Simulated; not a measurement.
## The self-interstitial N_i (4-fold void) in GaN (F-43m) at charge −3

Aim: the structure, spin and electronic states of N_i (4-fold void) in GaN (F-43m) with charge −3. The model is a cell of 54 host atoms with 1 N put in.

Main program and level: unnamed code; plane-wave PAW DFT, r2SCAN and HSE06; relaxation and single points of a defect supercell at fixed charge in a uniform background.

Report form: the programs' logs are mostly left out.

### 1. The structure

The cell holds 55 atoms: 27 Ga and 28 N. Cell: a = 9.542 Å, b = 9.542 Å, c = 9.542 Å, α = 60.0°, β = 60.0°, γ = 60.0°. It derives from GaN (space group F-43m). Nearest the centre at fractional (0.167, 0.833, 0.833): N55 at 0.00 Å, N14 at 1.95 Å, N6 at 1.95 Å, N36 at 1.95 Å, N18 at 1.95 Å, Ga35 at 2.25 Å, Ga23 at 2.25 Å, Ga13 at 2.25 Å. The cell carries charge −3.

Coordinates:

```xyz
55
Lattice="0.0000 6.7473 6.7473 6.7473 0.0000 6.7473 6.7473 6.7473 0.0000" Properties=species:S:1:pos:R:3 pbc="T T T"
Ga    0.0000    0.0000    0.0000
N     1.1245    1.1245    1.1245
Ga    2.2491    2.2491    0.0000
N     3.3736    3.3736    1.1245
Ga    4.4982    4.4982    0.0000
N     5.6227    5.6227    1.1245
Ga    2.2491    0.0000    2.2491
N     3.3736    1.1245    3.3736
Ga    4.4981    2.2491    2.2491
N     5.6228    3.3736    3.3736
Ga    6.7473    4.4982    2.2491
N     7.8719    5.6227    3.3736
Ga    4.4982    0.0000    4.4982
N     5.6227    1.1245    5.6227
Ga    6.7473    2.2491    4.4982
N     7.8719    3.3736    5.6227
Ga    8.9964    4.4982    4.4982
N    10.1209    5.6227    5.6227
Ga    0.0000    2.2491    2.2491
N     1.1245    3.3736    3.3736
Ga    2.2491    4.4981    2.2491
N     3.3736    5.6228    3.3736
Ga    4.4982    6.7473    2.2491
N     5.6227    7.8719    3.3736
Ga    2.2491    2.2491    4.4981
N     3.3736    3.3736    5.6228
Ga    4.4981    4.4981    4.4981
N     5.6228    5.6228    5.6228
Ga    6.7473    6.7473    4.4981
N     7.8719    7.8719    5.6228
Ga    4.4982    2.2491    6.7473
N     5.6227    3.3736    7.8719
Ga    6.7473    4.4981    6.7473
N     7.8719    5.6228    7.8719
Ga    8.9964    6.7473    6.7473
N    10.1209    7.8719    7.8719
Ga    0.0000    4.4982    4.4982
N     1.1245    5.6227    5.6227
Ga    2.2491    6.7473    4.4982
N     3.3736    7.8719    5.6227
Ga    4.4982    8.9964    4.4982
N     5.6227   10.1209    5.6227
Ga    2.2491    4.4982    6.7473
N     3.3736    5.6227    7.8719
Ga    4.4981    6.7473    6.7473
N     5.6228    7.8719    7.8719
Ga    6.7473    8.9964    6.7473
N     7.8719   10.1209    7.8719
Ga    4.4982    4.4982    8.9964
N     5.6227    5.6227   10.1209
Ga    6.7473    6.7473    8.9964
N     7.8719    7.8719   10.1209
Ga    8.9964    8.9964    8.9964
N    10.1209   10.1209   10.1209
N    11.2454    6.7473    6.7473
```

Screening for the image-charge correction: ε∞ = 6.00, ε0 = 10.56, computed on the host (DFPT, PBEsol).

The cell's shortest repeat is 9.5 Å.

### 2. Relaxing the atoms, r2SCAN

Random displacements of about 0.05 Å break the site symmetry at the start, so that the relaxation can reach a distorted minimum if there is one. Forces are taken on a 2×2×2 shifted mesh. The cell holds 3 electrons more than the neutral one, with a uniform background that keeps it neutral on the whole.

Input file qm3.relax/input.yaml:

```yaml
crystal:
  lattice:
    - [0.0, 2.24909695, 2.24909695]
    - [2.24909695, 0.0, 2.24909695]
    - [2.24909695, 2.24909695, 0.0]
  atoms:
    - { symbol: Ga, position: [0.0, 0.0, 0.0] }
    - { symbol: "N", position: [0.25, 0.25, 0.25] }
  supercell: [3, 3, 3]
  defects:
    - { interstitial: { symbol: "N", position: [0.166667, 0.833333, 0.833333] } }
total_charge: -3
basis:
  ecutwfc: 500
  xc_grid: 2
hamiltonian:
  xc: r2scan
  pseudopotentials: { kind: paw, paw: { folder: soft_1 } }
kpoints:
  mp_grid: { grid: [2, 2, 2], shift: [0.5, 0.5, 0.5] }
scf:
  occupations: { method: fixed }
  max_iter: 60
output:
  forces: true
  charged_corrections:
    epsilon: 6.0
    static_epsilon: 10.56
    defect_position: [0.166667, 0.833333, 0.833333]
relax:
  f_tol: 0.02
  max_steps: 60
  random_displacement: { amplitude: 0.05, seed: 8176 }
checkpoint:
  write: "../qm3.relax.run"
  compress: false
  write_wavefunctions: true
  write_every: 100000
```

Command:

```console
$ dft run input.yaml --threads 32 --pin off --max-ram 84787MiB --backend cuda --events-out ev --progress --plain --runs-dir out --max-vram 78GiB
```

Run time: 7.4 s. Hardware: 1 × NVIDIA GB200 with 32 threads of Arm Neoverse V2, shared host; peak memory 2.3 GiB.

Relaxation path:

| step | energy less that of the first step (eV) | largest force component (eV/Å) |
| --- | --- | --- |
| 1 | 0.0000 | 4.2792 |
| 2 | -4.3566 | 3.5374 |
| 3 | -6.6219 | 1.7631 |
| 4 | -7.1294 | 0.1659 |
| 5 | -7.1347 | 0.0414 |
| 6 | -7.1351 | 0.0131 |

The atoms that moved most (Å, from the sites as typed, ahead of the random displacement, the mean shift of all atoms taken out):

| atom | dx | dy | dz | length |
| --- | --- | --- | --- | --- |
| N18 | -0.183 | -0.184 | -0.183 | 0.317 |
| N36 | -0.181 | 0.182 | 0.183 | 0.315 |
| N14 | 0.183 | 0.182 | -0.180 | 0.315 |
| N6 | 0.182 | -0.180 | 0.182 | 0.314 |
| Ga35 | 0.173 | -0.001 | -0.001 | 0.173 |
| Ga13 | 0.000 | -0.001 | 0.173 | 0.173 |
| Ga5 | -0.001 | 0.173 | -0.001 | 0.173 |
| Ga31 | 0.000 | -0.173 | 0.000 | 0.173 |

The largest force component ends at 0.0131 eV/Å, within the tolerance of 0.02 eV/Å. The energy fell by 7.14 eV, counted from the randomly displaced start.

Neighbours of N55 at the end:

| atom | distance (Å) |
| --- | --- |
| Ga35 | 2.073 |
| Ga13 | 2.074 |
| Ga5 | 2.076 |
| Ga31 | 2.077 |
| Ga23 | 2.079 |
| Ga1 | 2.080 |
| N18 | 2.262 |
| N36 | 2.263 |
| N14 | 2.263 |
| N6 | 2.264 |

### 3. Single point

This run also reports how far each state near the gap is spread.

Input file qm3.semi/input.yaml:

```yaml
crystal:
  checkpoint: "../qm3.relax.run"
  host: checkpoint
total_charge: -3
basis:
  ecutwfc: 500
  xc_grid: 2
hamiltonian:
  xc: r2scan
  pseudopotentials: { kind: paw, paw: { folder: soft_1 } }
kpoints:
  mp_grid: { grid: [2, 2, 2], shift: [0.5, 0.5, 0.5] }
scf:
  occupations: { method: fixed }
  max_iter: 60
output:
  forces: true
  charged_corrections:
    epsilon: 6.0
    static_epsilon: 10.56
    defect_position: [0.166667, 0.833333, 0.833333]
  eigenvalues: true
  eigenstates: { localisation: true }
checkpoint:
  read: "../qm3.relax.run"
  write: "../qm3.semi.run"
  compress: false
  write_wavefunctions: false
  write_every: 100000
```

The job ended after 1.8 s (1 × NVIDIA GB200 with 32 threads; peak memory 1.7 GiB; 14 s of CPU time).

States next to the filling edge at the first k-point, on the run's own zero (eigenstates.tsv). The participation number counts the atoms that a state is spread over, of 55; bands count from 0.

| spin | band | energy (eV) | occupation | participation | largest share on | share |
| --- | --- | --- | --- | --- | --- | --- |
| both | 241 | 9.288 | 2.00 | 17.8 | N18 | 0.15 |
| both | 242 | 9.680 | 2.00 | 24.9 | N36 | 0.09 |
| both | 243 | 9.681 | 2.00 | 24.8 | N6 | 0.09 |
| both | 244 | 11.152 | 2.00 | 6.1 | N55 | 0.34 |
| both | 245 | 11.223 | 2.00 | 6.5 | N55 | 0.32 |
| both | 246 | 11.228 | 2.00 | 6.5 | N55 | 0.32 |
| both | 247 | 12.348 | 0.00 | 52.5 | N12 | 0.02 |
| both | 248 | 13.628 | 0.00 | 38.1 | Ga17 | 0.06 |
| both | 249 | 14.167 | 0.00 | 44.4 | Ga45 | 0.05 |
| both | 250 | 14.278 | 0.00 | 44.4 | Ga45 | 0.04 |
| both | 251 | 14.279 | 0.00 | 44.4 | Ga51 | 0.04 |

Under r2SCAN at the first k-point of a 2×2×2 shifted mesh, the highest filled state is spread over 6 of 55 atoms, and the lowest empty one, 1.12 eV above it, is spread over 53 of 55 atoms.

### 4. Levels and charges at this geometry, HSE06

Exact exchange opens the gap and lessens the self-interaction that spreads bound carriers; this run is a single point, since a relaxation would cost many times more. This run also reports how far each state near the gap is spread.

qm3.hybm/input.yaml, as its differences from qm3.semi/input.yaml of step 3:

```diff
@@ -5,6 +5,6 @@
 basis:
-  ecutwfc: 500
+  ecutwfc: 420
   xc_grid: 2
 hamiltonian:
-  xc: r2scan
+  xc: hse06
   pseudopotentials: { kind: paw, paw: { folder: soft_1 } }
@@ -24,4 +24,3 @@
 checkpoint:
-  read: "../qm3.relax.run"
-  write: "../qm3.semi.run"
+  write: "../qm3.hybm.run"
   compress: false
```

It took 13 s on 1 × NVIDIA GB200 with 32 threads; peak memory 3.6 GiB; 76 s of CPU time.

Under HSE06 at a 2×2×2 shifted mesh the largest force component on this structure is 0.06 eV/Å.

Under HSE06 at the first k-point of a 2×2×2 shifted mesh, the highest filled state is spread over 6 of 55 atoms, and the lowest empty one, 1.87 eV above it, is spread over 53 of 55 atoms.

From the caveats of place-levels on the HSE06 run of this state at a 2×2×2 shifted mesh, each cut to its opening words:

- charge −3: how wide its charge is, is not read beside other atoms or cores, and a band state would take no correction
- charge −3: a band-filling correction moves a carrier to the host's band edge, which changes its energy by -0.237 eV
- charge −3: its alignment with the host at atomic sites is doubtful: the mean over the far sites moves by +0.2287 eV from their farther parts to their nearer, more than [...]

### 5. What came out

```
charge                                                                 : −3
total moment                                                           : none, the run has no spin polarisation
energy gained in the first finished relaxation of this state as set up : 7.14 eV, from the start as set up
largest displacement from the places given at the start (r2SCAN)       : 0.32 Å
neighbours of N55 (r2SCAN)                                             : Ga 2.07, Ga 2.07, Ga 2.08, Ga 2.08, Ga 2.08, Ga 2.08 Å
highest filled state at the first k-point (r2SCAN, 2×2×2 shifted mesh) : spread over 6 of 55 atoms
lowest empty state at the first k-point (r2SCAN, 2×2×2 shifted mesh)   : 1.12 eV above it, spread over 53 of 55 atoms
highest filled state at the first k-point (HSE06, 2×2×2 shifted mesh)  : spread over 6 of 55 atoms
lowest empty state at the first k-point (HSE06, 2×2×2 shifted mesh)    : 1.87 eV above it, spread over 53 of 55 atoms
```

At charge −3 the cell relaxes by 7.14 eV from its start (a figure that depends in part on that start) in its first finished relaxation; after the last one (r2SCAN) atoms stand up to 0.32 Å from the places given at the start; at the first k-point (r2SCAN, 2×2×2 shifted mesh) the highest filled state is spread over 6 of 55 atoms and the lowest empty one lies 1.12 eV above it. place-levels (HSE06) holds charge −3 at 0 μB (lowest) and 2 μB (0.13 eV over the lowest), and puts (−2/−3) at 7.85 eV (with band filling) above the valence top, with a gap of 3.00 eV. The energy fell by 7.135 eV from the randomly displaced start; against the sites as typed, N18 ends farthest off, by 0.32 Å, once the mean shift is taken out. Under HSE06 at a 2×2×2 shifted mesh, the place-levels run that reads this state adds a band-filling term of -0.24 eV, which it does where it finds carriers beyond a band edge of the host. What this leaves open (r2SCAN results): r2SCAN makes the gap too small and tends to spread out bound carriers.

[Logs are printed without paths, hosts, clocks, repeated set-up lines and the standing remarks that a program may print on its own settings, such as how far it seeks lower states.]

[Hosts, paths, dates, database ids (printed as entryN), source tags and the programs' standing remarks are cut or masked in the printed files.]

[A defect's name tells the site on which it was built; relaxed atoms can leave that site.]

[For some hosts the program warned that the k-mesh of the response run may be too coarse for force constants and the static dielectric constant; such warnings are not shown here.]
